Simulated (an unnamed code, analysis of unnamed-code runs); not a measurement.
# ZnS (F-43m): Li_Zn, q = −1, part 2 of 2

Aim: the structure, spin and electronic states of Li_Zn in ZnS (F-43m) with charge −1. The model is a cell of 64 host atoms with 1 Zn taken out and 1 Li put in.

unnamed code; plane-wave PAW DFT, PBE; relaxation and single points of a defect supercell at fixed charge in a uniform background.

So far: The starting structure; Relaxing the atoms, PBE.

## 3. Levels and charges at this geometry

Level of this step: plane-wave PAW DFT, PBE; single point of a charged defect supercell on the structure relaxed with PBE (unnamed code).

Defect states can disperse in a cell of this size, so the energy is taken again at a 2×2×2 shifted mesh, on the relaxed structure. This run also reports how far each state near the gap is spread.

The sampling is now a 2×2×2 shifted mesh.

The input, qm1.point/input.yaml:

```yaml
crystal:
  checkpoint: "../qm1.relax_smeared.run"
  host: checkpoint
total_charge: -1
basis:
  ecutwfc: 420
  xc_grid: 2
hamiltonian:
  xc: pbe
kpoints:
  mp_grid: { grid: [2, 2, 2], shift: [0.5, 0.5, 0.5] }
scf:
  occupations: { method: fermi_dirac, width: 0.01 }
  max_iter: 60
output:
  forces: true
  eigenvalues: true
  charged_corrections:
    epsilon: 5.95
    static_epsilon: 9.38
    defect_position: [0.5, 0.5, 0.5]
  eigenstates: { localisation: true }
  populations: true
  band_densities: [{ bands: [v1, v1] }, { bands: [c1, c1] }]
  write_density: true
  write_potential: true
  volumetric_format: npy
  elf: true
checkpoint:
  read: "../qm1.relax_smeared.run"
  write: "../qm1.point.run"
  compress: false
  write_wavefunctions: false
  write_every: 100000
```

Run with:

```sh
dft run input.yaml --threads 8 --pin off --max-ram 14131MiB --backend cpu --events-out ev --progress --plain --runs-dir out
```

Numbers of over 12 decimals in the logs are rounded to 6 here.

The log of the run:

```text
[...]
Warning: at least one further symmetry operation maps every atom of the structure, as the run holds it, onto an atom to within 1.65e-5 (fractional), and is not used: to satisfy it, and what else the atoms miss by up to 2.00e-5, twice [...]
crystal.checkpoint: the structure is that of <dir>, a `relax` run, at its step 6: its result, under pbe at a charge of -1 e; 64 atoms read, 0 with a starting moment; crystal.structure_sha256 for this input is
[...]
Crystal: 64 atoms, lattice volume = 1290.420 Å³
Basis set: ecut = 420 eV, 25269 PW (Γ), exchange–correlation on 150×150×150 points (8 copies of the dense FFT grid, shifted against one another)
Bands: 348, of which v1, the nominal top of the filled ones, is band 284 counted from 1 (283 counted from 0)
Symmetry: 1 space group operations
[...]
k-points: 4 of 8 (time reversal used)
[...]
Stability of the state it starts from, as read at its close in the unpolarized treatment: not read negative (Ritz values of 1 − χ₀K, real part plus size of imaginary part, from 1.1 to 1.3, by its mixing steps under no symmetry)
[...]
iter 1 solved again at ethr=4.89e-6 eV; its pass at ethr=3.10e-3 eV (dr2=2.77e-2 eV) is discarded
[...]
SCF iter   7: F=-132007.354854 eV  HF=-132007.354854 eV  |F-HF|=7.60e-9  |Δ(HF+E_count)|=   3.95e-7  Δρ=1.62e-6  dr2=2.40e-8  ethr=1.76e-11  ⟨swp⟩=14.0  Hψ=11640  notcnv=0
SCF 1 converged in 7 iterations: F = -132007.354854 eV  dr2 = 2.40e-8
[...]
SCF converged after 7 iterations
Free energy (F): -132007.354854 eV
[...]
Internal energy: -132007.354854 eV  (E = F + TS)
E sigma→0 (E₀):  -132007.354854 eV
Fermi energy:    6.768621 eV
[...]
--- Forces (eV/Å), atoms counted from 1 ---
  atom   1  Zn    -0.00002743     0.00002889    -0.00022150
  atom   2  Zn     0.00033579     0.00036457    -0.00028165
  [... 5 atoms left out ...]
  atom   8  S      0.01340362     0.01336334    -0.01344946
  [... 10 atoms left out ...]
  atom  19  Zn    -0.00410682    -0.00427854    -0.00507501
  [... 8 atoms left out ...]
  atom  28  Zn    -0.00432986    -0.00486715    -0.00428367
  [... 2 atoms left out ...]
  atom  31  S      0.01327364    -0.01334682     0.01337736
  [... 14 atoms left out ...]
  atom  46  S     -0.01349399    -0.01340409    -0.01345082
  [... 3 atoms left out ...]
  atom  50  Zn    -0.00517045    -0.00420486    -0.00408912
  atom  51  Zn     0.00406045    -0.00410691     0.00508452
  [... 1 atom left out ...]
  atom  53  S     -0.01326107     0.01331642     0.01343239
  [... 3 atoms left out ...]
  atom  57  Li     0.00000654    -0.00005858    -0.00004323
  [... 2 atoms left out ...]
  atom  60  Zn     0.00442895     0.00505774    -0.00410115
  [... 4 atoms left out ...]
  max |Σ_I F_I| component: 1.01e-6 eV/Å
--- Charged-cell corrections in eV (Makov–Payne, q = -1.000 e, ε = 5.950 of the electrons, 9.380 with the ions) ---
[...]
E_corr1          = +0.315355  (monopole, q²α_M/2εL)
  F Makov-Payne    = n/a  (the rows are of the electrons' constant alone; dft place-levels tells what screens the charge)
[...]
--- Band table (eV) ---
[...]
[... further k-points left out ...]
--- Löwdin populations: 64 sites ---
  site symbol       q [e]
     0     Zn     10.7311
     1     Zn     10.7311
  [... 5 atoms left out ...]
     7      S      7.0887
  [... 10 atoms left out ...]
    18     Zn     10.7302
  [... 8 atoms left out ...]
    27     Zn     10.7302
  [... 2 atoms left out ...]
    30      S      7.0887
  [... 14 atoms left out ...]
    45      S      7.0887
  [... 3 atoms left out ...]
    49     Zn     10.7302
    50     Zn     10.7302
  [... 1 atom left out ...]
    52      S      7.0887
  [... 3 atoms left out ...]
    56     Li      2.4098
  [... 2 atoms left out ...]
    59     Zn     10.7302
  [... 4 atoms left out ...]
  spilling = 0.010861 (of n_electrons = 568.000000)
--- Band densities, each state counted as filled ---
  window                                       electrons  max residual (eV)  cut levels
  bands: [v1, v1]                               2.000000             1.9e-9           4
  bands: [c1, c1]                               2.000000             4.0e-4           0
```

It took 95 s on 8 threads of Arm Neoverse V1, shared host; peak memory 7.4 GiB.

Under PBE at a 2×2×2 shifted mesh the largest force component on this structure is 0.01 eV/Å.

From eigenstates.tsv, first k-point; energies on the run's zero. The participation number counts the atoms that a state is spread over, of 64; bands count from 0.

| spin | band | energy (eV) | occupation | participation | largest share on | share |
| --- | --- | --- | --- | --- | --- | --- |
| both | 278 | 4.806 | 2.00 | 15.2 | S8 | 0.21 |
| both | 279 | 4.886 | 2.00 | 43.1 | S16 | 0.04 |
| both | 280 | 4.947 | 2.00 | 34.2 | S31 | 0.09 |
| both | 281 | 4.947 | 2.00 | 34.2 | S46 | 0.09 |
| both | 282 | 5.271 | 2.00 | 44.8 | S53 | 0.06 |
| both | 283 | 5.271 | 2.00 | 44.8 | S31 | 0.05 |
| both | 284 | 8.259 | 0.00 | 62.0 | Zn1 | 0.02 |
| both | 285 | 8.753 | 0.00 | 59.9 | Zn2 | 0.03 |
| both | 286 | 9.205 | 0.00 | 58.5 | Zn36 | 0.03 |
| both | 287 | 9.206 | 0.00 | 58.5 | Zn10 | 0.03 |
| both | 288 | 9.225 | 0.00 | 58.3 | Zn1 | 0.03 |

Under PBE at the first k-point of a 2×2×2 shifted mesh, the highest filled state is spread over 45 of 64 atoms, and the lowest empty one, 2.99 eV above it, is spread over 62 of 64 atoms.

Löwdin populations of the atoms near the centre, and their excess over far atoms of the same element, which can also hold differences between inequivalent host sites (the log counts sites from 0):

| atom | distance from the centre (Å) | electrons | excess |
| --- | --- | --- | --- |
| Li57 | 0.01 | 2.410 | - |
| S53 | 2.38 | 7.089 | 0.002 |
| S8 | 2.38 | 7.089 | 0.002 |
| S31 | 2.38 | 7.089 | 0.002 |
| S46 | 2.39 | 7.089 | 0.002 |
| Zn50 | 3.82 | 10.730 | 0.000 |
| Zn51 | 3.82 | 10.730 | 0.000 |
| Zn60 | 3.82 | 10.730 | 0.000 |

Smooth density of the highest filled band in the ac plane at fractional y = 0.500, through the centre, with atoms of Zn and Li within 0.45 Å of it.

Ten steps, logarithmic in the rise over the least value, from '_' (0.00 × 1e-2 Å⁻³) to '@' (2.79 × 1e-2 Å⁻³), each cell a mean:
```
%%++::....____________......++##**::......__________......--**
::::::::::::..____..::::::::........::::::..______..::::::::::
....::------::..__..::----::..____::------::..__..::------::..
__..::------::..__..::----::..____..::----::..__..::----::..__
____..::::::--====::..::....______....::::..--++==::::::....__
________....++@@@@++....________________..::##@@##::..________
______......==##%%++::......________....::--##%%**::....______
____..::::::....::::------::..____::------::::::....::::::..__
__..::----::......::--======::....--======--......::------::__
__..::----::..____::--======--::::--======::..__..::----::::..
==--........______..::--------::::------::..______....::..::--
@@**..________________..::::::..::::::....________________--##
##++......__________..::::::::::::::::::....________......--**
....::::::::..____..::--====--::::--====--::..____..::::::....
__..::----::..__..::--======--..::--======--..__..::------::..
__..::----::......::--====--::....::--==----::....::----::..__
____..::::..::==++--::::::....____..::::::--==++--..::::....__
____________++@@@@++::..______________....--%%@@##::__________
______......==##%%==......____________....::**%%**::......____
____..::::::::::....::::::....____..::::::::....::::::::::..__
__..::------::..__::------::..____::------::..__..::------::..
....::----::..____..::----::..____..::--::::..__..::::--::::..
==--::::....________....::..--====::..::....______....::::::==
@@**....__________________..**@@%%--__________________....--%%
```
Columns run along a (10.9 Å), rows up along c (10.9 Å). Atoms in or near the plane, at fractional coordinates: Zn at (0.00, 0.00), Zn at (0.25, 0.25), Zn at (0.00, 0.50), Zn at (0.25, 0.75), Zn at (0.50, 0.00), Zn at (0.75, 0.25), Li at (0.50, 0.50), Zn at (0.75, 0.75).

Smooth density of the lowest empty band in the ac plane at fractional y = 0.500, through the centre, with atoms of Zn and Li within 0.45 Å of it.

Ten even steps from '_' (-2.07 × 1e-3 Å⁻³) to '@' (3.96 × 1e-3 Å⁻³), each cell a mean:
```
--++**++==============++**@@%%--++@@%%**==============++****==
##**++==================++##@@@@@@%%**==================++**##
++++==========++++========++**##**++==========++++========++++
==========++**####**++========++==========++**####**++========
========++##%%######**++================++######%%%%**++======
========**%%##::::**##**==============++**##==..==%%##++======
========++####==--**##**==============++**##++--++##**++======
==========++########**++================++**######**++========
++++========++****++++====================++++**++==========++
%%##**======================--------====================++**%%
%%@@%%**++================------------================++##@@@@
__**@@##++==============------==--------============++**@@@@::
--##@@##++==============--------------================**%%@@++
@@@@##++==================----------==================++**%%@@
****++========++++++==========----==========++++++========++**
==========++****##**++==================++++**##**++==========
========++**##****##**++==============++**####**####++========
========**%%**::..**##**++============++**##--..==%%##++======
========**%%##====####++==============++**##++--**%%##++======
========++**%%%%%%##++==================++**##%%%%##++========
++========++++****++========++++++++========++****++==========
****++====================**##%%%%##++====================++**
******++================**%%@@%%%%@@##++================++****
..==##**==============++##@@**__::@@@@**==============++****--
```
Columns run along a (10.9 Å), rows up along c (10.9 Å). Atoms in or near the plane, at fractional coordinates: Zn at (0.00, 0.00), Zn at (0.25, 0.25), Zn at (0.00, 0.50), Zn at (0.25, 0.75), Zn at (0.50, 0.00), Zn at (0.75, 0.25), Li at (0.50, 0.50), Zn at (0.75, 0.75).

ELF in the ac plane at fractional y = 0.500, through the centre, with atoms of Zn and Li within 0.45 Å of it. It is the smooth field of the valence electrons, not physical close to the nuclei.

Ten even steps from '_' (0.00) to '@' (0.97), each cell a mean:
```
____........__________......______........__________........__
....::----::..____..::----::........::----::______..----::....
..::--++++==::....::==++++--::....::==++==--......--==++==::..
__..--====--::....::--====--..__..::======::......::======::..
____..::::....____....::::..________::::::....__....::::::..__
______......________......____________......______......______
______........______......__________........______........____
__..::----::........::----::..____..------::......::------..__
..::--++++==::....::==++**++::__..--++++++--......--==++==::..
....--====--::____::==++**++..____--****++--..__..::====--::..
__....::::..________::----..__::::__::--::..______..::::::....
____......__________________++@@@@..__________________......__
____......____________....__--##**__......__________........__
....::----::..____..--==++--______..==++==::______..----::....
..::--++++==::....::==++**++::__..--****++--......--==++==::..
__..--====--::....::--==++==..____::==++==::......::======::..
____..::::::..____..::::::..______..::::::....__....::::::..__
______......________......____________......______......______
______........______......__________........______........____
__..::----::........::----::..____..------::......::------..__
..::--++++==::....::==++++--::....::==++==--......--==++==::..
....--====--::____::--====--......::--====::..__..::====--::..
__....::::..________..::::....____..::::::..______..::::::....
____......____________......________....______________......__
```
Columns run along a (10.9 Å), rows up along c (10.9 Å). Atoms in or near the plane, at fractional coordinates: Zn at (0.00, 0.00), Zn at (0.25, 0.25), Zn at (0.00, 0.50), Zn at (0.25, 0.75), Zn at (0.50, 0.00), Zn at (0.75, 0.25), Li at (0.50, 0.50), Zn at (0.75, 0.75).

From the caveats of place-levels on the PBE run of this state at a 2×2×2 shifted mesh, each cut to its opening words:

- charge −1: it parts from the run at its places by a charge that spreads by about 4.4 Å along one vector (1.9 Å or more is wide), by its potential at epsilon 5.95, taken [...]

## 4. Outcome

```json
{"charge": "−1", "total moment": "none, the run has no spin polarisation", "energy gained in the first finished relaxation of this state as set up": "0.72 eV, from the randomly displaced start", "largest displacement from the ideal sites": "0.04 Å", "neighbours of Li57": "S 2.38, S 2.38, S 2.38, S 2.38, Zn 3.83, Zn 3.83, Zn 3.83, Zn 3.83, Zn 3.83, Zn 3.83, Zn 3.83, Zn 3.83, Zn 3.83, Zn 3.83 Å", "move of Li57 off its site": "0.00 Å", "highest filled state at the first k-point": "spread over 45 of 64 atoms", "lowest empty state at the first k-point": "2.99 eV above it, spread over 62 of 64 atoms"}
```

What this shows: At charge −1 the cell relaxes by 0.72 eV from its start (a figure that depends in part on that start) in its first finished relaxation; after the last one (PBE) atoms stand up to 0.04 Å from the ideal sites; at the first k-point the highest filled state is spread over 45 of 64 atoms and the lowest empty one lies 2.99 eV above it. place-levels (PBE) holds charge −1 at 0 μB, and puts (0/−1) at 0.07 eV above the valence top, with a gap of 2.02 eV. The energy fell by 0.724 eV from the randomly displaced start; against the sites as typed, Zn58 ends farthest off, by 0.04 Å, once the mean shift is taken out. Against a neutral run at the same places, place-levels reads the difference in charge as wide (4.40 Å where it is widest against the cell, wide from 1.89 Å); the carrier so read can be that of either run. What this leaves open: PBE makes the gap too small and tends to spread out bound carriers.

[Logs are printed without paths, hosts, clocks, repeated set-up lines and the standing remarks that a program may print on its own settings, such as how far it seeks lower states.]

[Hosts, paths, dates, database ids (printed as entryN), source tags and the programs' standing remarks are cut or masked in the printed files.]

[A defect's name tells the site on which it was built; relaxed atoms can leave that site.]

[For some hosts the program warned that the k-mesh of the response run may be too coarse for force constants and the static dielectric constant; such warnings are not shown here.]
